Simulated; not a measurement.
# Li2EuGeS4: which magnetic order is lowest

Wanted: the moments of Li2EuGeS4 and the energy of each order that was tried.

Calculated with an electronic-structure code; PBEsol with U = 4.8 eV on Eu f; plane-wave spin-polarised DFT, collinear, default PAW files, self-consistent single point.

This is a report of a sequence of runs, with most program output left out.

In doubt: couplings from runs with rigid moments are approximate, which bears on exchange couplings and what follows from them.

## (1) The starting structure

Symmetry: I-42m, No. 121, tetragonal system. The conventional cell has a = 6.545 Å, b = 6.545 Å, c = 7.696 Å, α = 90.00°, β = 90.00°, γ = 90.00°. Li has 4 S at 2.46 Å nearest. Eu has 8 S at 3.08 to 3.16 Å nearest. Nearest to Ge lie 4 S at 2.21 Å. S has 1 Ge at 2.21 Å and 2 Li at 2.46 Å and 2 Eu at 3.08 to 3.16 Å nearest. Farther neighbours and most contacts between anions are not listed.

## (2) Run 1 (ferro +)

The density is converged from the given moments; the state reached depends on that start.

All moments start parallel, the simplest order.

The input, input.yaml:

```yaml
crystal:
  lattice:
    - [-3.27235, 3.27235, 3.848]
    - [3.27235, -3.27235, 3.848]
    - [3.27235, 3.27235, -3.848]
  atoms:
    - { symbol: Li, position: [0.75, 0.25, 0.5] }
    - { symbol: Li, position: [0.25, 0.75, 0.5] }
    - { symbol: Eu, position: [0.0, 0.0, 0.0], spin: 7.0 }
    - { symbol: Ge, position: [0.5, 0.5, 0.0] }
    - { symbol: S, position: [0.46722, 0.46722, 0.60724] }
    - { symbol: S, position: [0.53278, 0.14002, 0.0] }
    - { symbol: S, position: [0.85998, 0.85998, 0.39276] }
    - { symbol: S, position: [0.14002, 0.53278, 0.0] }
magnetization:
  spin_polarized: true
kpoints:
  mp_grid: { grid: [8, 8, 8] }
hamiltonian:
  xc: pbesol
  hubbard:
    sites: [{ species: Eu, l: f, u_eff: 4.8 }]
    projectors: ortho-atomic
scf:
  occupations: { method: fermi_dirac, width: 0.1 }
  lower_state_search: "off"
checkpoint:
  write: ground.run
  compress: false
  write_wavefunctions: false
  write_every: 100000
```

On the command line:

```
$ dft run input.yaml --threads 4 --pin off --max-ram 8192MiB --backend cpu --events-out ev --progress --plain --runs-dir out
```

Elapsed: 34 s, on 4 threads of Arm Neoverse V1, shared host; peak memory 1 GiB.

Site moment by atom:

```
atom  site moment (μB)
 Li1              0.00
 Li2              0.00
 Eu3              6.89
 Ge4              0.00
  S5             -0.01
  S6             -0.01
  S7             -0.01
  S8             -0.01
```

The run ends ferromagnetic, with moments up to 6.89 μB.

## (3) Order 2, typed as antiferro q=(1/2,1/2,1/2) +−

Wavevectors q are in fractions of the reciprocal vectors of the first cell as typed.

Now an order with opposed moments, at the same cutoff and smearing.

The cell is doubled to 16 atoms to hold this order.

input.yaml, the sections that differ from step 2:

```yaml
crystal:
  lattice:
    - [-6.5447, 6.5447, 7.696]
    - [0.0, 0.0, 7.696]
    - [0.0, 6.5447, 0.0]
  atoms:
    - { symbol: Li, position: [0.0, 0.25, 0.5] }
    - { symbol: Li, position: [0.5, 0.25, 0.5] }
    - { symbol: Li, position: [0.5, 0.75, 0.5] }
    - { symbol: Li, position: [0.0, 0.75, 0.5] }
    - { symbol: Eu, position: [0.0, 0.0, 0.0], spin: 7.0 }
    - { symbol: Eu, position: [0.5, 0.0, 0.0], spin: -7.0 }
    - { symbol: Ge, position: [0.0, 0.5, 0.0] }
    - { symbol: Ge, position: [0.5, 0.5, 0.0] }
    - { symbol: S, position: [0.69638, 0.46722, 0.60724] }
    - { symbol: S, position: [0.19638, 0.46722, 0.60724] }
    - { symbol: S, position: [0.19638, 0.14002, 0.0] }
    - { symbol: S, position: [0.69638, 0.14002, 0.0] }
    - { symbol: S, position: [0.80362, 0.85998, 0.39276] }
    - { symbol: S, position: [0.30362, 0.85998, 0.39276] }
    - { symbol: S, position: [0.80362, 0.53278, 0.0] }
    - { symbol: S, position: [0.30362, 0.53278, 0.0] }
kpoints:
  mp_grid: { grid: [4, 8, 8] }
# magnetization, hamiltonian, scf, checkpoint: as in step 2
```

Run time: 1.7 min. Hardware: 4 threads; peak memory 2.2 GiB.

Site moment by atom:

```
atom  site moment (μB)
 Li1              0.00
 Li2              0.00
 Li3              0.00
 Li4              0.00
 Eu5              6.90
 Eu6             -6.90
 Ge7              0.00
 Ge8              0.00
  S9              0.00
 S10              0.00
 S11              0.00
 S12              0.00
 S13              0.00
 S14              0.00
 S15              0.00
 S16              0.00
```

The run ends antiferromagnetic, with moments up to 6.90 μB, 0.0914 meV an atom below the first run in free energy.

## (4) Start 3: antiferro q=(0,0,1/2) +−

This order needs a doubled cell of 16 atoms.

This run holds the same structure in another cell (a 12.037 → 6.019 Å, b 7.696 → 6.019 Å, c 6.545 → 12.037 Å, α 90.0 → 114.1°, β 57.1 → 114.1°, γ 50.3 → 100.5°).

input.yaml, the sections that differ from step 3:

```yaml
crystal:
  lattice:
    - [-3.27235, 3.27235, 3.848]
    - [3.27235, -3.27235, 3.848]
    - [6.5447, 6.5447, -7.696]
  atoms:
    - { symbol: Li, position: [0.75, 0.25, 0.25] }
    - { symbol: Li, position: [0.75, 0.25, 0.75] }
    - { symbol: Li, position: [0.25, 0.75, 0.25] }
    - { symbol: Li, position: [0.25, 0.75, 0.75] }
    - { symbol: Eu, position: [0.0, 0.0, 0.0], spin: 7.0 }
    - { symbol: Eu, position: [0.0, 0.0, 0.5], spin: -7.0 }
    - { symbol: Ge, position: [0.5, 0.5, 0.0] }
    - { symbol: Ge, position: [0.5, 0.5, 0.5] }
    - { symbol: S, position: [0.46722, 0.46722, 0.30362] }
    - { symbol: S, position: [0.46722, 0.46722, 0.80362] }
    - { symbol: S, position: [0.53278, 0.14002, 0.0] }
    - { symbol: S, position: [0.53278, 0.14002, 0.5] }
    - { symbol: S, position: [0.85998, 0.85998, 0.19638] }
    - { symbol: S, position: [0.85998, 0.85998, 0.69638] }
    - { symbol: S, position: [0.14002, 0.53278, 0.0] }
    - { symbol: S, position: [0.14002, 0.53278, 0.5] }
kpoints:
  mp_grid: { grid: [8, 8, 4] }
# magnetization, hamiltonian, scf, checkpoint: as in step 3
```

It took 2 min on 4 threads; peak memory 2.8 GiB; 7.9 min of CPU time.

Site moment by atom:

```
atom  site moment (μB)
 Li1              0.00
 Li2              0.00
 Li3              0.00
 Li4              0.00
 Eu5              6.90
 Eu6             -6.90
 Ge7              0.00
 Ge8              0.00
  S9              0.00
 S10              0.00
 S11             -0.01
 S12              0.01
 S13              0.00
 S14              0.00
 S15             -0.01
 S16              0.01
```

The run ends antiferromagnetic, with moments up to 6.90 μB.

## (5) Energies of the orders

Lowest of the starts tried; no proof of the ground state. Ranking, by row:

```
                 typed order        final state  order kept  energy over the lowest (meV an atom)  energy (meV a magnetic atom)  largest moment (μB)  net moment (μB a cell)  atoms
antiferro q=(1/2,1/2,1/2) +-  antiferromagnetic         yes                                     0                             0                6.898                       0     16
    antiferro q=(0,0,1/2) +-  antiferromagnetic         yes                                 0.044                          0.35                6.896                       0     16
                     ferro +      ferromagnetic         yes                                 0.091                         0.732                6.894                       7      8
```

## (6) Do the couplings give these energies?

Couplings from a run on the lowest state (rigid moments), for some of the shells:

```
 pair  distance (Å)  mean J (meV)  range within the shell (meV)
Eu–Eu          6.02       -0.0466                             0
Eu–Eu          6.54      -0.00302                             0
Eu–Eu          7.70       0.00127                             0
Eu–Eu          9.26      -0.00326                             0
```

With E = −Σ J e·e over ordered pairs, summed pair by pair out to 10.10 Å, the orders cost (meV a magnetic atom):

```
                 typed order  self-consistent  from the couplings
antiferro q=(1/2,1/2,1/2) +-              0.0                 0.0
    antiferro q=(0,0,1/2) +-              0.4                 0.4
                     ferro +              0.7                 0.7
```

## (7) Results

* lowest state found: antiferromagnetic (typed antiferro q=(1/2,1/2,1/2) +−)
* largest site moment in that state: 6.90 μB
* net moment a cell in that state: 0 μB
* next state: antiferromagnetic, 0.350 meV a magnetic atom higher

Of the runs that finished, the antiferromagnetic state from the start «antiferro q=(1/2,1/2,1/2) +−» lies lowest, with moments up to 6.90 μB, 0.35 meV a magnetic atom below the next, another antiferromagnetic state. The two lowest states lie so close that the mesh, the functional or spin–orbit coupling could swap them. The moments on Eu change by no more than 1 % between the orders, so they keep their size. The couplings rank the orders as the self-consistent runs do; the largest miss is 0.0134 meV, on an order at 0.732 meV.

**Limits.** Only the starts of this study were tried; further patterns, canted and longer-period orders are not in the ranking. The cell is a database entry; whether it is the phase that this substance takes at low temperature was not checked, so the results belong to this structure alone. The program's own search for lower states was off in the run that this rests on. The 4f shell is half filled, so it carries no orbital moment to first order.

[Logs and program files are shortened in this print: banners, set-up blocks, solver, clock and traceback lines can be left out without a mark of their own.]

[Logs are printed without paths, hosts, clocks, repeated set-up lines and the standing remarks that a program may print on its own settings, such as how far it seeks lower states.]

[Hosts, paths, dates, database ids (printed as entryN), source tags and the programs' standing remarks are cut or masked in the printed files.]

[Where a cell is said to come from a database of computed structures, the database is the Materials Project.]
